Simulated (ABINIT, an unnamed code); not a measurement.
# Excitons of KF (Carobbiite): kernels and approximations, part 3 of 3

Aim: follow the lowest exciton of KF (Carobbiite) as the mesh is refined.

ABINIT 10.8.3.22 (patched build) and the unnamed code; LDA and many-body steps on it, plane waves. Known limits of the many-body steps: not at the basis limit; coarse k mesh; bindings not settled in the k mesh.

So far. Step 13 (Empty states on the mesh, 8×8×8 mesh, 22 bands): On this mesh the gap is 5.855 eV.

**15. First band above the last**

Level of this step: Bethe-Salpeter equation on LDA with a scissors shift, plane waves, norm-conserving pseudopotentials (ABINIT).

The input, run.abi:

```
acell 3*1.0 Angstrom
rprim 
  0.000000000000 2.671850000000 2.671850000000
  2.671850000000 0.000000000000 2.671850000000
  2.671850000000 2.671850000000 0.000000000000
ntypat 2
znucl 19 9
natom 2
typat 1 2
xred 
  0.000000000000 0.000000000000 0.000000000000
  0.500000000000 0.500000000000 0.500000000000
pp_dirpath "pseudos"
pseudos "K.upf, F.upf"
ecut 36
ngkpt 4 4 4
nshiftk 1
shiftk 0 0 0
kptopt 1
chksymbreak 0
istwfk *1
occopt 1
irdwfk 1
optdriver 99
bs_calctype 1
mbpt_sciss 4.138 eV
bs_loband 11
nband 10
bs_exchange_term 1
bs_coulomb_term 11
bs_coupling 0
bs_algorithm 1
bs_freq_mesh 0 13 0.1 eV
zcut 0.15 eV
ecuteps 3.6
ecutwfn 18
inclvkb 2
irdscr 1
indata_prefix "in"
outdata_prefix "out"
tmpdata_prefix "tmp"
```

Run with:

```bash
$ abinit run.abi > log
```

Numbers of over 12 decimals in the logs are rounded to 6 here.

The log of the run:

```text
.Version 10.8.3.22 of ABINIT. v10.8.2 released Aug 2026.

 Symmetries : space group Fm -3 m (#225); Bravais cF (face-center cubic)
================================================================================
 Values of the parameters that define the memory need of the present run
     intxc =       0    ionmov =       0      iscf =       7    lmnmax =       6
     lnmax =       6     mgfft =      30  mpssoang =       3    mqgrid =    3001
     natom =       2  nloc_mem =       1    nspden =       1   nspinor =       1
    nsppol =       1      nsym =      48    n1xccc =    2501    ntypat =       2
    occopt =       1   xclevel =       1
-    mband =          10        mffmem =           1         mkmem =           8
       mpw =         960          nfft =       27000          nkpt =           8
================================================================================
  Rough estimation (10% accuracy) of disk space for files :
================================================================================

--------------------------------------------------------------------------------
------------- Echo of variables that govern the present computation ------------
--------------------------------------------------------------------------------
 -outvars: echo values of preprocessed input variables --------
            acell      1.8897261259E+00  1.8897261259E+00  1.8897261259E+00 Bohr

     bs_algorithm           1
     bs_freq_mesh      0.00000000E+00  4.77741188E-01  3.67493222E-03 Hartree
        bs_loband          11
      chksymbreak           0
             ecut      1.80000000E+01 Hartree
          ecuteps      3.60000000E+00 Hartree
          ecutwfn      1.80000000E+01 Hartree
-          fftalg         112
           irdscr           1
[...]
8)    -2.50000000E-01  5.00000000E-01  2.50000000E-01       0.09375

 Together with 48 symmetry operations and time-reversal symmetry
 yields    64 points in the full Brillouin Zone.

 vcoul_init : cutoff-mode = AUXILIARY_FUNCTION
 q-points for optical limit:   1
     1)      0.000010    0.000020    0.000030
 setmesh: FFT mesh size selected  =    20x   20x   20
          total number of points  =         8000

 ==== Fundamental parameters for the solution of the Bethe-Salpeter equation: ====
 Algorithm: Direct diagonalization.
 Dimension of the v, W matrices,  npweps  = 65
 Cutoff for the wavefunctions,    npwwfn  = 941
 Number of k-points in the IBZ,   nkibz   = 8
 Highest empty band included,     nband   = 10
 === Spin UP ===
 Number of resonant transitions          0
 Lowest occupied state                   11
 Highest occupied state                  8
 Lowest unoccupied state                 9
 Highest unoccupied state                10
 Minimum frequency [eV]           Emin    =   0.00
 Maximum frequency [eV]           Emax    =  13.00
 Frequency step [eV]              dE      =   0.10
 Lorentzian broadening [eV]       eta     =   0.15
 RPA L0 with KS energies and KS wavefunctions
 Scissors operator energy [eV] =          4.14
 Local fields effects (v term) included
 Excitonic effects (W term) included
 Full W_GG' included
 W is read from an external SCR file
 Resonant-only calculation (Hermitian case)

 Calculating epsilon_Macro(q-->0,w), along the following directions:
 q = (  0.927898  0.000000  0.000000) [r.l.u.]
 q = (  0.000000  0.927898  0.000000) [r.l.u.]
 q = (  0.000000  0.000000  0.927898) [r.l.u.]
 q = (  0.000000  0.803584  0.803584) [r.l.u.]
 q = (  0.803584  0.000000  0.803584) [r.l.u.]
 q = (  0.803584  0.803584  0.000000) [r.l.u.]
 Number of electrons calculated from density =   15.9806; Expected =   16.0000
 average of density, n =  0.062077
 r_s =    1.5667
 omega_plasma =   24.0337 [eV]

. Writing resonant excitonic Hamiltonian on file out_BSR; file size=   0.00 [Gb].

--- !ERROR
message: |
    Wrong number of transitions: my_hsize= 0

--- from the log ---
Wrong number of transitions: my_hsize= 0
```

The run stopped with an error.

The program's words: Wrong number of transitions: my_hsize= 0

The fault put into this input: a window without a filled band.

**16. The runs together**

```
                                   run   mesh  transitions  broadening (eV)  direct gap (eV)  lowest state (eV)  binding (eV)  mesh cell's term (eV)  tallest peak (eV)  height
                              excitons  4×4×4          768             0.15            9.960              8.172         1.788                  1.559               8.20    2.85
            triplet (no exchange term)  4×4×4          384             0.15            9.960              8.159         1.801                  1.559                  -       -
                   beyond Tamm-Dancoff  4×4×4          384             0.15            9.960              8.190         1.770                  1.559               8.20    2.53
RPA with local fields (no direct term)  4×4×4          768             0.15            9.960                  -             -                      -              14.00    2.52
                       model screening  4×4×4          768             0.15            9.960                  -             -                  1.500               9.40    2.74
        denser, shifted k mesh (6×6×6)  6×6×6         2592             0.15           10.020                  -             -                  1.000               8.40    4.71
        denser, shifted k mesh (8×8×8)  8×8×8         6144             0.15            9.994                  -             -                  0.750               8.40    4.78
```

**17. What came out**

- excitons: lowest state 8.172 eV (not settled in the k mesh)
- triplet (no exchange term): lowest state 8.159 eV (not settled in the k mesh)
- beyond Tamm-Dancoff: lowest state 8.190 eV (not settled in the k mesh)
- RPA with local fields (no direct term): tallest peak 14.0 eV
- model screening: tallest peak 9.4 eV
- denser, shifted k mesh (6×6×6): tallest peak 8.4 eV
- denser, shifted k mesh (8×8×8): tallest peak 8.4 eV

What this shows: On the 4×4×4 mesh the lowest exciton lies at 8.172 eV, 1.788 eV below the direct gap; one cell of the mesh carries a screened Coulomb term of 1.56 eV, so this binding is not shown settled. Triplet (no exchange term), against «excitons (4×4×4)»: the lowest state moves by −0.014 eV (keys changed: nband, bs_exchange_term and bs_freq_mesh). Triplets are dark. Beyond Tamm-Dancoff, against «excitons (4×4×4)»: the lowest state moves by +0.018 eV (keys changed: nband, bs_coupling and bs_freq_mesh). RPA with local fields (no direct term), against «excitons (4×4×4)»: the tallest peak goes from 8.20 eV to 14.00 eV (keys changed: bs_coulomb_term, bs_algorithm, bs_haydock_niter and bs_haydock_tol). Model screening, against «excitons (4×4×4)»: the tallest peak goes from 8.20 eV to 9.40 eV (keys changed: bs_coulomb_term, bs_algorithm, irdscr, mdf_epsinf, irdden, bs_haydock_niter and bs_haydock_tol). Denser, shifted k mesh (6×6×6), against «model screening (4×4×4)»: the tallest peak goes from 9.40 eV to 8.40 eV (keys changed: ngkpt, shiftk, kptopt and ecuteps). Denser, shifted k mesh (8×8×8), against «denser, shifted k mesh (6×6×6)»: the tallest peak stays (keys changed: ngkpt). For «beyond Tamm-Dancoff» the program prints the energy to 0.01 eV alone, so further digits and smaller shifts mean nothing. A rigid shift treats all transitions alike. In the G0W0 table the openings from the upper filled bands to the empty bands at the same k run from +4.14 to +5.50 eV (median +5.50), where the shift is +4.14 eV, so peaks stand off by such differences. Lines within a few meV of each other can be one level split by numerical noise, or distinct levels. Screening is static and electronic alone, and only transitions inside the band window count. The 4×4×4 mesh is coarse for this cell, which bears on the long-range parts of exchange and screening.

[Paths, hosts, dates, memory and timing lines, banners, echoed tables and standing remarks are left out of the program output.]

[Logs are printed without paths, hosts, clocks, repeated set-up lines and the standing remarks that a program may print on its own settings, such as how far it seeks lower states.]

[Runs of the session that timed out or met a known fault of the program may be left out.]

[Hosts, paths, dates, database ids (printed as entryN), source tags and the programs' standing remarks are cut or masked in the printed files.]

[G0W0 gaps are taken among the corrected bands and points alone; a level outside them can change the order at an edge.]

[Where the unnamed code stands beside ABINIT at settings called matched, ABINIT's density can come from a denser mesh and the files from another edition; pairs whose starting gaps differed by over 0.03 eV were left out, so agreement reads better than it is.]
